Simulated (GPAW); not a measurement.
# Cl K edge of RbCl (Pm-3m): cell size and cost

How large a supercell does the Cl K edge of RbCl (Pm-3m) need, and what does it cost? The absorber has 8 Rb at 3.24 Å (cubic, site symmetry m-3m).

The runs were made apart and are set side by side; the one with the holes farthest apart serves as the reference. All curves get a further Gaussian of 1.5 eV full width, so that line shapes and meshes matter less.

## (1) Cost and result by level

| run | hole distance (Å) | k mesh | core time | raw zero (eV) | zero less the added terms (eV) | r.m.s. from the reference after the best shift (%) |
| --- | --- | --- | --- | --- | --- | --- |
| GPAW LDA, 8 atoms | 6.5 | 4×4×4 | 6.1 min | 2826.9 | 2809.1 | 11 |
| GPAW LDA, 16 atoms | 7.5 | 3×3×3 | 12 min | 2827.3 | 2809.5 | - |

Times are from shared hosts. The zero: total-energy differences plus the lowest empty eigenvalue of the charged cell, less 17.8 eV, the free-atom term for the hole's spin; LDA puts this hole about 10 eV below PBE, itself good to a few eV.

```csv
E (eV),"GPAW LDA, 8 atoms","GPAW LDA, 16 atoms"
-2.00,0.00,0.00
-1.25,0.00,0.00
-0.50,0.02,0.02
0.25,0.10,0.14
1.00,0.38,0.54
1.75,0.91,1.18
2.50,1.39,1.66
3.25,1.61,1.97
4.00,1.78,2.16
4.75,1.95,1.94
5.50,1.80,1.32
6.25,1.31,0.77
7.00,0.77,0.47
7.75,0.49,0.33
8.50,0.50,0.36
9.25,0.60,0.49
10.00,0.61,0.63
10.75,0.54,0.69
11.50,0.54,0.72
12.25,0.66,0.75
13.00,0.80,0.78
13.75,0.88,0.84
14.50,0.92,0.94
15.25,0.95,1.00
16.00,1.01,1.04
16.75,1.11,1.09
17.50,1.25,1.18
18.25,1.34,1.28
19.00,1.31,1.28
19.75,1.19,1.17
20.50,1.04,1.01
21.25,0.92,0.88
22.00,0.85,0.82
22.75,0.85,0.81
23.50,0.92,0.84
24.25,1.02,0.91
25.00,1.10,0.99
25.75,1.14,1.06
26.50,1.11,1.07
27.25,1.05,1.03
28.00,0.99,0.96
```

## (2) Reading

The smallest cell differs from the reference by 11 % r.m.s. after a shift of 0.6 eV at 0.52 of its cost, so it gives the main features but not their heights. Its highest intensity below 16 eV lies at 4.9 eV against 4.1 eV. Whether the reference itself is converged wasn't tested.

 Lifetime broadening is put in by hand, and intensities beyond about 20 eV depend on it. Meshes are coarse enough for small ripples in RbCl (Pm-3m) and RbCl (Pm-3m). The structures are entries of the Crystallography Open Database, used as given.

Wall times in the study that this comes from, which may hold more runs than are used here (GPAW, LDA, RbCl), all on 4 MPI ranks of Arm Neoverse V2, shared host:

| run | atoms | k-mesh | cutoff | spectrum's k-mesh | empty bands | core hole | wall time |
| --- | --- | --- | --- | --- | --- | --- | --- |
| SCF | 2 | 7×7×7 | 430 eV | – | – | – | 2.6 s |
| SCF | 16 | 3×3×3 | 430 eV | – | – | – | 17 s |
| core-level spectrum | 16 | 3×3×3 | 430 eV | 3×3×3 | 251 | FCH | 3 min |
| SCF | 4 | 5×5×5 | 430 eV | – | – | – | 4.1 s |
| SCF | 2 | 7×7×7 | 500 eV | – | – | – | 2.7 s |
| SCF | 8 | 4×4×4 | 500 eV | – | – | – | 14 s |
| core-level spectrum | 8 | 4×4×4 | 500 eV | 4×4×4 | 127 | FCH | 92 s |

[Logs are printed without paths, hosts, clocks, repeated set-up lines and the standing remarks that a program may print on its own settings, such as how far it seeks lower states.]

[Hosts, paths, dates, database ids (printed as entryN), source tags and the programs' standing remarks are cut or masked in the printed files.]
